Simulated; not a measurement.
**VSe2 (P-3m1): electron–phonon coupling and resistivity**

Wanted: the electron–phonon coupling λ, α²F(ω) and the phonon-limited resistivity of VSe2 (P-3m1), on meshes from cheap to dear.

Main program and level: unnamed code; DFT PBEsol, scalar-relativistic, plane waves, PAW; PAW set soft_1.

Experimental background.

“Two Phonon Interactions and Charge Density Wave in Single Crystalline VSe2 Probed by Raman Spectroscopy” (2019, arxiv:1912.05802) reports for VSe2, 1T trigonal, by micro-Raman, 532 nm (single crystal grown by chemical vapour transport, 300 K): Raman mode (A1g, undistorted phase) about 206 cm⁻¹ [slight V self-intercalation].

For VSe2 (several co-aligned crystals with interlayer V ions; possible Kondo enhancement), “Signatures of the Kondo effect in VSe2” (2017, pmc:5591204) gives, by relaxation calorimetry: Sommerfeld coefficient γ (from high-temperature part of zero-field C/T versus T^2 below 10 K) 28.3 ± 0.2 mJ/(mol K²).

### Step 1. The starting structure

The structure is trigonal, space group P-3m1 (No. 164). Conventional cell: a = 3.355 Å, b = 3.355 Å, c = 6.134 Å, α = 90.00°, β = 90.00°, γ = 120.00°. Nearest to V lie 6 Se at 2.47 Å. Nearest to Se lie 3 V at 2.47 Å. Farther neighbours and most contacts between anions are not listed.

### Step 2. Relaxation

The structure is brought to rest under this functional.

Input file input.yaml:

```yaml
crystal:
  lattice:
    - [3.355, 0.0, 0.0]
    - [-1.6775, 2.9055152297, 0.0]
    - [0.0, 0.0, 6.134]
  atoms:
    - { symbol: V, position: [0.0, 0.0, 0.0], spin: 0.59 }
    - { symbol: Se, position: [0.3333333333, 0.6666666667, 0.25] }
    - { symbol: Se, position: [0.6666666667, 0.3333333333, 0.75] }
kpoints:
  mp_grid: { grid: [12, 12, 6] }
hamiltonian:
  xc: pbesol
  pseudopotentials: { kind: paw, paw: { folder: soft_1 }, xc_functional: pbe }
scf:
  occupations: { method: gaussian, width: 0.1 }
output:
  forces: true
  stress: true
  eigenvalues: true
  populations: true
magnetization:
  spin_polarized: true
relax:
  adjacent_minimum: "off"
  f_tol: 0.005
  max_steps: 80
  cell: { stress_tol: 0.05 }
```

The run is started by

```
$ dft run input.yaml --threads 16 --pin off --max-ram 92160MiB --backend cuda --events-out ev --progress --plain --runs-dir out --max-vram 78GiB
```

Numbers of over 12 decimals in the logs are rounded to 6 here.

What it wrote:

```text
Engine: dft, aarch64-unknown-linux-gnu
Pseudopotentials: kind: paw
Pseudopotential: V, paw, valence charge 13, recommended cutoff 420 eV (normal), soft_1/V.paw
Pseudopotential: Se, paw, valence charge 16, recommended cutoff 420 eV (normal), soft_1/Se.paw
Functional definition: PBEsol
  exchange = pbesol_x
  correlation = pbesol_c
[...]
Crystal: 3 atoms, lattice volume = 59.794 Å³
Basis set: ecut = 420 eV, 1185 PW (Γ), exchange–correlation on 48×48×90 points (8 copies of the dense FFT grid, shifted against one another)
Bands: 28, of which v1, the nominal top of the filled ones, is band 23 counted from 1 (22 counted from 0)
Symmetry: 12 space group operations
Space group: P-3m1 (ITA 164), of the structure as read, at distance tolerance 3.9e-5 Å
Magnetic group: BNS 164.85 (UNI 1315), of the structure as read, at distance tolerance 3.9e-5 Å
k-points: 100 of 864
Non-local potential: V, projectors of the file, l = 0: 3, l = 1: 2, l = 2: 3, l = 3: 1
Non-local potential: Se, projectors of the file, l = 0: 2, l = 1: 2, l = 2: 3, l = 3: 1
PAW form: soft (Blöchl's): semilocal exchange-correlation on the pseudo side does not see the compensation charge
PAW frozen core: V, regenerated for the run's functional, and the local potential with it (the file was generated under x = pbe(κ = 0.804, μ = 0.219515), c = pbe(β = 0.066725))
PAW frozen core: Se, regenerated for the run's functional, and the local potential with it (the file was generated under x = pbe(κ = 0.804, μ = 0.219515), c = pbe(β = 0.066725))
PAW one-centre angular grid: V, 590 points (default); XC on 64 Gauss nodes
PAW one-centre angular grid: Se, 590 points (default); XC on 64 Gauss nodes
Initial density: superposition of atomic densities (chi_scale 0.1, normalization cell, long waves kept (reshape's long-wave potential 0.07 eV rms))
Starting moments: Σ|m| = 0.59 μB on 1 of 3 sites
Initial wavefunctions: pseudopotential atomic-orbital guess
[...]
Functional: x = pbesol(κ = 0.804, μ = 0.123457), c = pbesol(β = 0.046)
SCF iter   1: F=—  HF=-13736.399977 eV  |F-HF|=—  |Δ(HF+E_count)|=         —  Δρ=2.72e-2 (↑2.63e-2 ↓2.72e-2)  dr2=5.68e0  dr2_m=6.35e-3  M=0.504 μB ∫|m|=0.611 μB  β_m=0.30  ethr=3.10e-3  ⟨swp⟩=4.7  Hψ=20436  notcnv=0
Mixer restart at iter 1: flushing history
preconditioner: auto → Kerker (q_TF=auto, 2.602 Å⁻¹)  [metal: Δε(μ)=0.008 eV  Ē_g=8.016 eV  σ=0.100 eV  W_gap=0.04  n_scr=22 (ndim 8)  ℏωp=19.8 eV  f_vac=0.018  D(μ)=2.01/eV (n_scr^D=22)]
spin=Collinear: Kerker preconditioning applied to the charge; magnetization (m = ρ↑ − ρ↓) channel mixes plain (no charge-response kernel on spin).
SCF iter   2: F=—  HF=-13736.479980 eV  |F-HF|=—  |Δ(HF+E_count)|=   8.00e-2  Δρ=2.21e-2 (↑2.13e-2 ↓2.21e-2)  dr2=4.37e0  dr2_m=3.48e-3  M=0.498 μB ∫|m|=0.615 μB  β_m=0.46  ethr=3.10e-3  ⟨swp⟩=2.0  Hψ=8115  notcnv=0  defer=125
[...]
SCF iter   5: F=—  HF=-13735.876434 eV  |F-HF|=—  |Δ(HF+E_count)|=         —  Δρ=1.91e-3 (↑1.83e-3 ↓1.91e-3)  dr2=2.57e-2  dr2_m=2.79e-4  M=0.509 μB ∫|m|=0.655 μB  β_m=0.80  ethr=2.85e-4  ⟨swp⟩=2.1  Hψ=8515  notcnv=0  defer=125
Mixer restart at iter 5: flushing history
SCF iter   6: F=—  HF=-13735.875941 eV  |F-HF|=—  |Δ(HF+E_count)|=   4.92e-4  Δρ=1.77e-3 (↑1.77e-3 ↓1.06e-3)  dr2=1.94e-2  dr2_m=2.40e-4  M=0.519 μB ∫|m|=0.671 μB  β_m=0.90  ethr=5.71e-5  ⟨swp⟩=2.0  Hψ=8665  notcnv=0  defer=125
[...]
SCF iter  16: F=-13735.874119 eV  HF=-13735.874119 eV  |F-HF|=1.46e-11  |Δ(HF+E_count)|=  1.82e-11  Δρ=1.11e-7 (↑1.11e-7 ↓7.57e-8)  dr2=2.06e-11  dr2_m=4.29e-13  M=0.533 μB ∫|m|=0.694 μB  ethr=1.00e-12  ⟨swp⟩=1.0  Hψ=12095  notcnv=0
SCF 1 converged in 16 iterations: F = -13735.874119 eV  dr2 = 2.06e-11
  greatest PAW one-centre occupation: 1.000 electrons in one spin orbital (limit 2), on the Se atom at site 1 (counted from 0), in its partial waves of l = 2
relax step   1: F+E_penalty+E_count = -13735.87411924 eV  Δ(F+E_penalty+E_count) = +0.000e0 eV  max|allowed force component| = 1.290e-1 eV/Å  Δτ_max = 0.0000 Å  P = -1.816 GPa  Ω = 59.794 Å³  (16 SCF iters, dr2 threshold 1.00e-7 eV, accepted)
[...]
Crystal: 3 atoms, lattice volume = 54.319 Å³
[...]
SCF 2 converged in 13 iterations: F = -13735.858608 eV  dr2 = 2.07e-8
[...]
SCF 3 converged in 16 iterations: F = -13735.905433 eV  dr2 = 4.46e-13
[...]
SCF 4 converged in 10 iterations: F = -13735.906165 eV  dr2 = 5.60e-8
[...]
SCF 5 converged in 10 iterations: F = -13735.906441 eV  dr2 = 4.54e-8
[...]
SCF 6 converged in 11 iterations: F = -13735.905647 eV  dr2 = 1.34e-13
[...]
SCF 7 converged in 8 iterations: F = -13735.905642 eV  dr2 = 2.27e-9
[...]
SCF 8 converged in 8 iterations: F = -13735.905662 eV  dr2 = 2.12e-12
relax step   8: F+E_penalty+E_count = -13735.90566231 eV  Δ(F+E_penalty+E_count) = -1.988e-5 eV  max|allowed force component| = 1.037e-3 eV/Å  Δτ_max = 0.0000 Å  P = +0.000 GPa  Ω = 57.260 Å³  stress off target by 1.42e-2 GPa  SCF on the basis re-selected at this cell (its energy is not comparable with the rows above)  (8 SCF iters)
basis re-selected at this cell: Δ(F+E_penalty+E_count) = -1.988e-5 eV, ΔP = +0.000 GPa vs the last step (what re-selecting the basis moved, of the pressure what is left beyond the Pulay correction that the steps carried, after the strain that the cell walked since its last selection, with what the two solves' SCF thresholds leave and, on support functions, any second-order correction that the steps lacked; it is no m [...]
SCF converged after 8 iterations
Magnetization: 0.2803 μB (22.6401 up, 22.3599 down)
Absolute magnetization: 0.3482 μB (∫|ρ↑−ρ↓|, with the PAW one-centre terms)
Spin contamination: 0.0041 ħ² per cell (⟨S²⟩ above its minimum at these occupations)
Per-site moments (μB) at R_I (Å): [(0.256908, 1.014094), (-0.00969903, 1.014094), (-0.00969903, 1.014094)]
Free energy (F): -13735.905662 eV
Harris-Foulkes:  -13735.905662 eV  (|F-HF|=3.64e-12)
Internal energy: -13735.894648 eV  (E = F + TS)
E sigma→0 (E₀):  -13735.900155 eV
Entropy (-TS):   -0.011014 eV (-3.671 meV/atom)
Fermi energy:    11.070095 eV
--- Per-component energies (eV) ---
  E_band       = -907.286845
  E_kinetic    = 518.729066
  E_local      = -6417.535552  (includes V_loc(G=0)·N_el)
  E_nonlocal   = -622.411199
  E_hartree    = 3265.995443
  E_xc         = -284.351744
  E_vxc        = -327.072576  (∫ρ·V_xc dr)
  E_paw        = -5271.915548  (= ΣΔE_a)
  E_vpaw       = -590.987810  (= ΣTr[D̂ρ^β])
  E_aug_tail   = 0.000303  (compensation charges beyond the density's cutoff)
  E_ewald      = -4926.572000
  E_core_change = 2.166583  (= ΣΔE_core)
  E_smearing   = -0.011014  (= −TS)
  E_closure    = 0.000000  (closes the sum)
  Σ components = -13735.905662   (vs F -13735.905662, Δ=0.00e0)
--- Forces (eV/Å), atoms counted from 1 ---
  atom   1  V      0.00000000     0.00000000     0.00000000
  atom   2  Se     0.00000000    -0.00000000    -0.00103723
  atom   3  Se     0.00000000     0.00000000     0.00103723
  max |Σ_I F_I| component: 2.31e-18 eV/Å
--- Stress (GPa, compression-positive) ---
       -0.006685      -0.000000       0.000000
        0.000000      -0.006685      -0.000000
        0.000000      -0.000000       0.014241
  P = ⅓ Tr σ = 0.0003 GPa (0.003 kbar)
--- Band table (eV; the first three rows and the last of 200) ---
  k-point 0 ↑: bands = [... 19 lower, 10.5590, 10.6200, 10.8731, 10.8731, 12.1773, 12.1773, 14.4171, 14.4171, ... 1 higher]
  k-point 1 ↑: bands = [... 19 lower, 9.5970, 10.8714, 10.8714, 11.1718, 12.1292, 12.1292, 14.4852, 14.4852, ... 1 higher]
  k-point 2 ↑: bands = [... 19 lower, 8.7617, 10.8680, 10.8680, 11.4200, 12.0388, 12.0388, 14.6168, 14.6168, ... 1 higher]
  k-point 99 ↓: bands = [... 19 lower, 7.2069, 8.4356, 8.4356, 11.8619, 11.8619, 12.1031, 14.1915, 14.1915, ... 1 higher]
--- Relaxed structure (6 steps of the walk, 5 accepted, 2 SCFs on fresh bases) ---
  F+E_penalty+E_count = -13735.90566231 eV   max|allowed force component| = 1.037e-3 eV/Å   (the final SCF, on the basis selected at the relaxed cell)
  cell:  # Å, volume = 57.2596 Å³
    - [3.277161, 0, 0]
    - [-1.638581, 2.838105, -2.103271364417766e-18]
    - [0, -4.440336921131129e-18, 6.156329]
  atoms:
    - { symbol: V, position: [0, 0, 0.0] }
    - { symbol: Se, position: [0.333333, 0.666667, 0.254968] }
    - { symbol: Se, position: [0.666667, 0.333333, 0.745032] }
--- Löwdin populations: 3 sites ---
  site symbol       q [e]    m [muB]
     0      V     12.4164     0.3147
     1     Se     16.1909    -0.0186
     2     Se     16.1909    -0.0186
  spilling = 0.004484 (of n_electrons = 45.000000)
```

Wall time 10 s (1 × NVIDIA GB200 with 16 threads of Arm Neoverse V2, shared host); peak memory 1.1 GiB.

Relaxation path:

```csv
step,energy less that of the first step (eV),largest force component (eV/Å),pressure (GPa),volume (Å³)
1,0.0000,0.1290,-1.82,59.79
2,0.0155,0.5442,0.66,54.32
3,-0.0313,0.0118,-0.37,57.54
4,-0.0320,0.0575,0.43,57.02
5,-0.0323,0.0005,0.01,57.22
6,-0.0315,0.0002,0.01,57.22
7,-0.0315,0.0010,0.00,57.26
8*,-0.0315,0.0010,0.00,57.26
```

Relaxation steps marked * repeat the geometry before them on a plane-wave basis chosen anew for their cell, so energy and pressure can jump there. The log counts 2 steps on a newly chosen plane-wave basis, not all of them marked here; energy and pressure can jump at such steps. Relaxation step 2 was tried and not accepted.

The run keeps the 12 symmetry operations that it works with, so distortions that break them were not tested.

```csv
"conventional cell, symmetrised",before,after,change
a (Å),3.355,3.277,-2.3 %
b (Å),3.355,3.277,-2.3 %
c (Å),6.134,6.156,+0.4 %
volume (Å³/atom),19.93,19.09,-4.2 %
```

The atoms that moved most (Å, as changes of fractional coordinates times the final cell):

```csv
atom,dx,dy,dz,length
Se3,0.000,0.000,-0.031,0.031
Se2,0.000,0.000,0.031,0.031
```

Final coordinates:

```
V Se
1.0
     3.27716    0.00000    0.00000
    -1.63858    2.83810    0.00000
     0.00000    0.00000    6.15633
V Se
1 2
Direct
  0.00000 0.00000 0.00000
  0.33333 0.66667 0.25497
  0.66667 0.33333 0.74503
```

This step gave:

- magnetization: 0.2803 μB
- absolute magnetization: 0.3482 μB
- site moments: 0.2569, -0.009699, -0.009699 μB
- pressure: 2.90e-4 GPa
- volume per atom: 19.09 Å³/atom
- metallic on mesh: yes
- gap on the k-mesh: 0 eV

The largest force is now 0.0010 eV/Å and the largest stress component 0.014 GPa.

### Step 3. Tight relaxation

Phonons are second derivatives about the minimum, so the remaining forces must be small: the thresholds are tightened.

input.yaml, the sections that differ from step 2:

```yaml
crystal:
  lattice:
    - [3.2771610203, 0.0, 0.0]
    - [-1.6385805102, 2.8381046959, 0.0]
    - [0.0, 0.0, 6.1563292496]
  atoms:
    - { symbol: V, position: [0.0, 0.0, 0.0], spin: 0.28 }
    - { symbol: Se, position: [0.3333333333, 0.6666666667, 0.2549677479] }
    - { symbol: Se, position: [0.6666666667, 0.3333333333, 0.7450322521] }
kpoints:
  mp_grid: { grid: [9, 9, 5] }
scf:
  occupations: { method: gaussian, width: 0.15 }
relax:
  adjacent_minimum: "off"
  f_tol: 0.001
  max_steps: 60
  cell: { stress_tol: 0.01 }
# hamiltonian, output, magnetization: as in step 2
```

What it wrote:

```text
[the first part of the log is left out]
  E_closure    = 0.000000  (closes the sum)
  Σ components = -13735.913556   (vs F -13735.913556, Δ=0.00e0)
--- Forces (eV/Å), atoms counted from 1 ---
  atom   1  V      0.00000000     0.00000000     0.00000000
  atom   2  Se     0.00000000    -0.00000000    -0.00054379
  atom   3  Se    -0.00000000     0.00000000     0.00054379
  max |Σ_I F_I| component: 2.89e-19 eV/Å
--- Stress (GPa, compression-positive) ---
       -0.003330       0.000000       0.000000
[...]
cell:  # Å, volume = 57.0919 Å³
    - [3.274198, 2.8841451146395926e-11, -3.35842335211397e-19]
    - [-1.637099, 2.835539, 4.587691615599341e-19]
    - [-6.308985059680134e-19, 6.308985059457856e-19, 6.149415]
  atoms:
    - { symbol: V, position: [0, 0, 0] }
    - { symbol: Se, position: [0.333333, 0.666667, 0.255425] }
    - { symbol: Se, position: [0.666667, 0.333333, 0.744575] }
--- Löwdin populations: 3 sites ---
  site symbol       q [e]    m [muB]
     0      V     12.4204     0.0000
     1     Se     16.1886    -0.0000
     2     Se     16.1886    -0.0000
  spilling = 0.004497 (of n_electrons = 45.000000)
[key lines of the parts left out:]
P = ⅓ Tr σ = -0.0034 GPa (-0.034 kbar)
```

Wall time 5.6 s (1 × NVIDIA GB200 with 16 threads); peak memory 1.1 GiB.

Relaxation path:

```csv
step,energy less that of the first step (eV),largest force component (eV/Å),pressure (GPa),volume (Å³)
1,0.0000,0.0030,-0.13,57.26
2,-0.0001,0.0245,0.05,56.93
3,-0.0001,0.0017,-0.01,57.10
4,-0.0001,0.0006,0.00,57.09
5,-0.0001,0.0005,0.00,57.09
```

The log counts 1 steps on a newly chosen plane-wave basis, not all of them marked here; energy and pressure can jump at such steps. Relaxation step 2 was tried and not accepted.

```csv
"conventional cell, symmetrised",before,after,change
a (Å),3.277,3.274,-0.1 %
b (Å),3.277,3.274,-0.1 %
c (Å),6.156,6.149,-0.1 %
volume (Å³/atom),19.09,19.03,-0.3 %
```

The relaxed structure:

```cif
data_structure
_symmetry_space_group_name_H-M 'P 1'
_symmetry_Int_Tables_number 1
_cell_length_a 3.2742
_cell_length_b 3.2742
_cell_length_c 6.1494
_cell_angle_alpha 90.000
_cell_angle_beta 90.000
_cell_angle_gamma 120.000
_cell_volume 57.09
loop_
_atom_site_label
_atom_site_type_symbol
_atom_site_fract_x
_atom_site_fract_y
_atom_site_fract_z
_atom_site_occupancy
V1 V 0.00000 0.00000 0.00000 1
Se2 Se 0.33333 0.66667 0.25543 1
Se3 Se 0.66667 0.33333 0.74457 1
```

Numbers from this step:

| Quantity | Value |
| --- | --- |
| pressure | -0.003440 GPa |
| volume per atom | 19.03 Å³/atom |

The largest force is now 5.4e-4 eV/Å and the largest stress component 0.0037 GPa, small enough for phonons.

[end of part 1 of 3]

[Logs are printed without paths, hosts, clocks, repeated set-up lines and the standing remarks that a program may print on its own settings, such as how far it seeks lower states.]

[Hosts, paths, dates, database ids (printed as entryN), source tags and the programs' standing remarks are cut or masked in the printed files.]
